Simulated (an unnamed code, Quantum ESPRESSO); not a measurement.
**AgBr (F-43m): potentials for phonons**

Wanted: the same phonon run on AgBr (F-43m) at several levels.

Program: Quantum ESPRESSO 7.5. Level of theory: DFT LDA, scalar-relativistic, plane waves, PseudoDojo stringent norm-conserving pseudopotentials. Results are calculated unless marked as measured.

### 1. The structure

The structure is cubic, space group F-43m (No. 216). The conventional cell has a = 6.240 Å, b = 6.240 Å, c = 6.240 Å, α = 90.00°, β = 90.00°, γ = 90.00°. Nearest to Ag lie 4 Br at 2.70 Å. Nearest to Br lie 4 Ag at 2.70 Å. Farther neighbours and most contacts between anions are not listed.

### 2. A probe with smearing

Before anything dear is run, a loose run with smearing shows whether this is a metal and how far the cell is from rest.

Contents of probe.in:

```
 &control
    calculation='scf',
    prefix='x',
    outdir='./tmp',
    pseudo_dir='./pseudo',
    tprnfor=.true.,
    tstress=.true.,
    verbosity='high',
 /
 &system
    ibrav=2,
    celldm(1)=11.79149924,
    nat=2,
    ntyp=2,
    ecutwfc=86.0,
    occupations='smearing',
    smearing='gaussian',
    degauss=0.01,
 /
 &electrons
    conv_thr=1.0d-07,
    mixing_beta=0.7,
    electron_maxstep=100,
 /
ATOMIC_SPECIES
 Ag    107.8682  Ag.upf
 Br     79.9040  Br.upf
ATOMIC_POSITIONS crystal
 Ag     0.000000000   0.000000000   0.000000000
 Br     0.750000000   0.750000000   0.750000000
K_POINTS automatic
 6 6 6 0 0 0
```

Launch:

```sh
$ OMP_NUM_THREADS=1 mpirun -n 4 pw.x -nk 4 -in probe.in > probe.out
```

The program printed:

```text
[banners, grids, parts of the stress and lines that vanish by symmetry left out]
Program PWSCF v.7.5
     bravais-lattice index     =            2
     lattice parameter (alat)  =      11.7915  a.u.
[...]
kinetic-energy cutoff     =      86.0000  Ry
     charge density cutoff     =     344.0000  Ry
     scf convergence threshold =      1.0E-07
[...]
Exchange-correlation= SLA  PW   NOGX NOGC
                           (   1   4   0   0   0   0   0)
[...]
24 Sym. Ops. (no inversion) found
[...]
(     0          1          0      )
                  (     0          0          1      )
[...]
(  0.0000000  1.0000000  0.0000000 )
                  (  0.0000000  0.0000000  1.0000000 )
[...]
(     1          0         -1      )
                  (     0          0         -1      )
[...]
(  0.0000000  1.0000000  0.0000000 )
[...]
(    -1          0          1      )
                  (    -1          0          0      )
[...]
(  0.0000000  0.0000000  1.0000000 )
                  (  0.0000000 -1.0000000  0.0000000 )
[...]
number of k points=    16  Gaussian smearing, width (Ry)=  0.0100
[...]
End of self-consistent calculation
[...]
the Fermi energy is     6.2187 ev
!    total energy              =    -589.89403832 Ry
[...]
convergence has been achieved in   6 iterations
[...]
atom    1 type  1   force =     0.00000000    0.00000000    0.00000000
     atom    2 type  2   force =     0.00000000    0.00000000    0.00000000
[...]
Total force =     0.000000     Total SCF correction =     0.000000
[...]
total   stress  (Ry/bohr**3)                   (kbar)     P=      -35.29
[...]
XML data file, charge density, pseudopotentials, collected wavefunctions

   JOB DONE.
```

Run time: 4.6 s. Hardware: 4 MPI ranks of Intel Xeon 6975P-C (Granite Rapids), shared host; 17 s of CPU time.

This step gave:

```
volume per atom   : 30.37 Å³
pressure          : -3.529 GPa
gap on the k-mesh : 0.7854 eV
```

A gap of 0.79 eV opens on this mesh, so the crystal is taken as an insulator; the start stands at -3.5 GPa.

### 3. Relaxing the cell and atoms

The harmonic expansion starts where the forces on the atoms vanish, and stress shifts the frequencies, so cell and atoms are relaxed with tight thresholds.

Contents of relax.in:

```
 &control
    calculation='vc-relax',
    prefix='x',
    outdir='./tmp',
    pseudo_dir='./pseudo',
    tprnfor=.true.,
    tstress=.true.,
    forc_conv_thr=2.0d-05,
    etot_conv_thr=1.0d-07,
    nstep=40,
 /
 &system
    ibrav=2,
    celldm(1)=11.79149924,
    nat=2,
    ntyp=2,
    ecutwfc=86.0,
    occupations='fixed',
    nbnd=20,
 /
 &electrons
    conv_thr=1.0d-11,
    mixing_beta=0.7,
    electron_maxstep=100,
 /
 &ions
 /
 &cell
    press_conv_thr=0.1,
 /
ATOMIC_SPECIES
 Ag    107.8682  Ag.upf
 Br     79.9040  Br.upf
ATOMIC_POSITIONS crystal
 Ag     0.000000000   0.000000000   0.000000000
 Br     0.750000000   0.750000000   0.750000000
K_POINTS automatic
 6 6 6 0 0 0
```

Launch:

```sh
$ OMP_NUM_THREADS=1 mpirun -n 4 pw.x -nk 4 -in relax.in > relax.out
```

The program printed:

```text
[banners, grids, parts of the stress and lines that vanish by symmetry left out]
[banner, memory and clock lines left out]
Program PWSCF v.7.5

[...]
kinetic-energy cutoff     =      86.0000  Ry
     charge density cutoff     =     344.0000  Ry
     scf convergence threshold =      1.0E-11
[...]
energy convergence thresh.=      1.0E-07
     force convergence thresh. =      2.0E-05
     press convergence thresh. =      1.0E-01
     Exchange-correlation= SLA  PW   NOGX NOGC
                           (   1   4   0   0   0   0   0)
[...]
24 Sym. Ops. (no inversion) found
[...]
number of k points=    16
[...]
End of self-consistent calculation
[...]
highest occupied, lowest unoccupied level (ev):     5.8140    6.5991
!    total energy              =    -589.89403836 Ry
[...]
convergence has been achieved in   9 iterations
[...]
atom    1 type  1   force =     0.00000000    0.00000000   -0.00000000
     atom    2 type  2   force =     0.00000000    0.00000000    0.00000000
     Total force =     0.000000     Total SCF correction =     0.000000
[...]
total   stress  (Ry/bohr**3)                   (kbar)     P=      -35.48
[...]
number of bfgs steps    =   0
[...]
CELL_PARAMETERS (alat= 11.79149924)
[...]
ATOMIC_POSITIONS (crystal)
Ag              -0.0000000000       -0.0000000000        0.0000000000
Br               0.7500000000        0.7500000000        0.7500000000
[...]
New effective cutoffs (rho, wfc):  348.03   87.02
[...]
End of self-consistent calculation
[...]
highest occupied, lowest unoccupied level (ev):     6.0789    6.8442
!    total energy              =    -589.89569649 Ry
[...]
convergence has been achieved in   7 iterations
[...]
atom    1 type  1   force =    -0.00000000   -0.00000000    0.00000000
     atom    2 type  2   force =     0.00000000    0.00000000    0.00000000
     Total force =     0.000000     Total SCF correction =     0.000000
[...]
total   stress  (Ry/bohr**3)                   (kbar)     P=      -30.60
[...]
number of bfgs steps    =   1
[...]
WARNING: bfgs curvature condition failed, Theta= 0.939
[...]
CELL_PARAMETERS (alat= 11.79149924)
[...]
ATOMIC_POSITIONS (crystal)
Ag               0.0000000000        0.0000000000       -0.0000000000
Br               0.7500000000        0.7500000000        0.7500000000
[...]
New effective cutoffs (rho, wfc):  354.45   88.62
[...]
End of self-consistent calculation
[...]
highest occupied, lowest unoccupied level (ev):     6.4891    7.2248
!    total energy              =    -589.89765913 Ry
[...]
convergence has been achieved in   9 iterations
[...]
atom    1 type  1   force =    -0.00000000    0.00000000    0.00000000
     atom    2 type  2   force =     0.00000000    0.00000000    0.00000000
     Total force =     0.000000     Total SCF correction =     0.000000
[...]
total   stress  (Ry/bohr**3)                   (kbar)     P=      -22.17
[...]
number of bfgs steps    =   2
[...]
CELL_PARAMETERS (alat= 11.79149924)
[...]
ATOMIC_POSITIONS (crystal)
[...]
New effective cutoffs (rho, wfc):  364.43   91.11
[...]
End of self-consistent calculation
[...]
Total force =     0.000000     Total SCF correction =     0.000000
[...]
total   stress  (Ry/bohr**3)                   (kbar)     P=       -6.70
[...]
number of bfgs steps    =   3
[...]
CELL_PARAMETERS (alat= 11.79149924)
[...]
ATOMIC_POSITIONS (crystal)
[...]
New effective cutoffs (rho, wfc):  368.70   92.18
[...]
End of self-consistent calculation
[...]
highest occupied, lowest unoccupied level (ev):     7.4150    8.0883
!    total energy              =    -589.89939469 Ry
[...]
convergence has been achieved in   9 iterations
[...]
atom    1 type  1   force =     0.00000000    0.00000000    0.00000000
     atom    2 type  2   force =     0.00000000    0.00000000    0.00000000
     Total force =     0.000000     Total SCF correction =     0.000000
[...]
total   stress  (Ry/bohr**3)                   (kbar)     P=        0.90
[...]
number of bfgs steps    =   4
[...]
CELL_PARAMETERS (alat= 11.79149924)
[...]
ATOMIC_POSITIONS (crystal)
[...]
New effective cutoffs (rho, wfc):  368.20   92.06
[...]
End of self-consistent calculation
[...]
highest occupied, lowest unoccupied level (ev):     7.3818    8.0573
!    total energy              =    -589.89939693 Ry
[...]
convergence has been achieved in   7 iterations
[...]
atom    1 type  1   force =     0.00000000    0.00000000    0.00000000
     atom    2 type  2   force =    -0.00000000   -0.00000000   -0.00000000
     Total force =     0.000000     Total SCF correction =     0.000000
[...]
total   stress  (Ry/bohr**3)                   (kbar)     P=       -0.03
[...]
number of bfgs steps    =   5
[...]
small trust_radius: resetting bfgs history
[...]
CELL_PARAMETERS (alat= 11.79149924)
[...]
ATOMIC_POSITIONS (crystal)
[...]
New effective cutoffs (rho, wfc):  368.20   92.06
[...]
End of self-consistent calculation
[...]
highest occupied, lowest unoccupied level (ev):     7.3821    8.0575
!    total energy              =    -589.89939693 Ry
[...]
convergence has been achieved in   4 iterations
[...]
atom    1 type  1   force =    -0.00000000   -0.00000000   -0.00000000
     atom    2 type  2   force =     0.00000000    0.00000000    0.00000000
     Total force =     0.000000     Total SCF correction =     0.000000
[...]
total   stress  (Ry/bohr**3)                   (kbar)     P=       -0.02
[...]
bfgs converged in   7 scf cycles and   6 bfgs steps
[...]
End of BFGS Geometry Optimization
     Final enthalpy           =    -589.8993969295 Ry
     File ./tmp/x.bfgs deleted, as requested
[...]
CELL_PARAMETERS (alat= 11.79149924)
[...]
ATOMIC_POSITIONS (crystal)
Ag               0.0000000000        0.0000000000       -0.0000000000
Br               0.7500000000        0.7500000000        0.7500000000
[...]
Final scf calculation at the relaxed structure.
[...]
kinetic-energy cutoff     =      86.0000  Ry
     charge density cutoff     =     344.0000  Ry
     scf convergence threshold =      1.0E-13
[...]
press convergence thresh. =      1.0E-01
     Exchange-correlation= SLA  PW   NOGX NOGC
                           (   1   4   0   0   0   0   0)
[...]
24 Sym. Ops. (no inversion) found
[...]
number of k points=    16
[...]
End of self-consistent calculation
[...]
highest occupied, lowest unoccupied level (ev):     7.3821    8.0575
!    total energy              =    -589.89938106 Ry
[...]
convergence has been achieved in  10 iterations
[...]
atom    1 type  1   force =     0.00000000    0.00000000   -0.00000000
     atom    2 type  2   force =    -0.00000000   -0.00000000    0.00000000
     Total force =     0.000000     Total SCF correction =     0.000000
[...]
total   stress  (Ry/bohr**3)                   (kbar)     P=       -0.16
[...]
XML data file, charge density, pseudopotentials, collected wavefunctions
```

The job ended after 30 s (4 MPI ranks).

Relaxation path:

```tsv
step	energy less that of the first step (eV)	largest force (eV/Å)	pressure (GPa)	volume (Å³)
1	0.0000	0.0000	-3.55	60.74
2	-0.0226	0.0000	-3.06	59.64
3	-0.0493	0.0000	-2.22	58.03
4	-0.0711	0.0000	-0.67	55.67
5	-0.0729	0.0000	0.09	54.70
6	-0.0729	0.0000	0.00	54.81
7	-0.0729	0.0000	0.00	54.81
8	-0.0727	0.0000	-0.02	54.81
```

```tsv
conventional cell, symmetrised	before	after	change
a (Å)	6.240	6.030	-3.4 %
b (Å)	6.240	6.030	-3.4 %
c (Å)	6.240	6.030	-3.4 %
volume (Å³/atom)	30.37	27.41	-9.8 %
```

The relaxed structure:

```
CELL_PARAMETERS angstrom
-3.01495 0.00000 3.01495
0.00000 3.01495 3.01495
-3.01495 3.01495 0.00000
ATOMIC_POSITIONS crystal
Ag 0.00000 0.00000 0.00000
Br 0.75000 0.75000 0.75000
```

The last row of the table of steps is pw.x's closing run on a basis chosen anew for the final cell, so its energy can jump.

Numbers from this step:

- volume per atom: 27.41 Å³
- pressure: -0.016 GPa
- gap on the k-mesh: 0.6754 eV

The volume changes by -9.8 % from the cell with which this run began.

### 4. Self-consistent run for the response

The response is built on this ground state, so it is converged far tighter than an energy would need. With a gap, occupations are fixed, which also allows the response to an electric field.

Contents of scf.in:

```
 &control
    calculation='scf',
    prefix='x',
    outdir='./tmp',
    pseudo_dir='./pseudo',
    tprnfor=.true.,
    tstress=.true.,
 /
 &system
    ibrav=2,
    celldm(1)=11.3948703,
    nat=2,
    ntyp=2,
    ecutwfc=86.0,
    occupations='fixed',
    nbnd=20,
 /
 &electrons
    conv_thr=1.0d-12,
    mixing_beta=0.7,
    electron_maxstep=100,
 /
ATOMIC_SPECIES
 Ag    107.8682  Ag.upf
 Br     79.9040  Br.upf
ATOMIC_POSITIONS crystal
 Ag     0.000000000   0.000000000   0.000000000
 Br     0.750000000   0.750000000   0.750000000
K_POINTS automatic
 6 6 6 0 0 0
```

Launch:

```sh
$ OMP_NUM_THREADS=1 mpirun -n 4 pw.x -nk 4 -in scf.in > scf.out
```

The program printed:

```text
[banners, grids, parts of the stress and lines that vanish by symmetry left out]
[banner, memory and clock lines left out]
Program PWSCF v.7.5

[...]
kinetic-energy cutoff     =      86.0000  Ry
     charge density cutoff     =     344.0000  Ry
     scf convergence threshold =      1.0E-12
[...]
Exchange-correlation= SLA  PW   NOGX NOGC
                           (   1   4   0   0   0   0   0)
[...]
24 Sym. Ops. (no inversion) found
[...]
number of k points=    16
[...]
End of self-consistent calculation
[...]
highest occupied, lowest unoccupied level (ev):     7.3821    8.0575
!    total energy              =    -589.89938106 Ry
[...]
convergence has been achieved in  10 iterations
[...]
atom    1 type  1   force =     0.00000000    0.00000000    0.00000000
     atom    2 type  2   force =     0.00000000    0.00000000    0.00000000
     Total force =     0.000000     Total SCF correction =     0.000000
[...]
total   stress  (Ry/bohr**3)                   (kbar)     P=       -0.16
[...]
XML data file, charge density, pseudopotentials, collected wavefunctions
```

The job ended after 5.5 s (4 MPI ranks).

The cell stands at -0.016 GPa, close enough for phonons.

[end of part 1 of 3]

[Host names and launcher messages were left out of these logs when they were recorded.]

[Logs are printed without paths, hosts, clocks, repeated set-up lines and the standing remarks that a program may print on its own settings, such as how far it seeks lower states.]

[Hosts, paths, dates, database ids (printed as entryN), source tags and the programs' standing remarks are cut or masked in the printed files.]
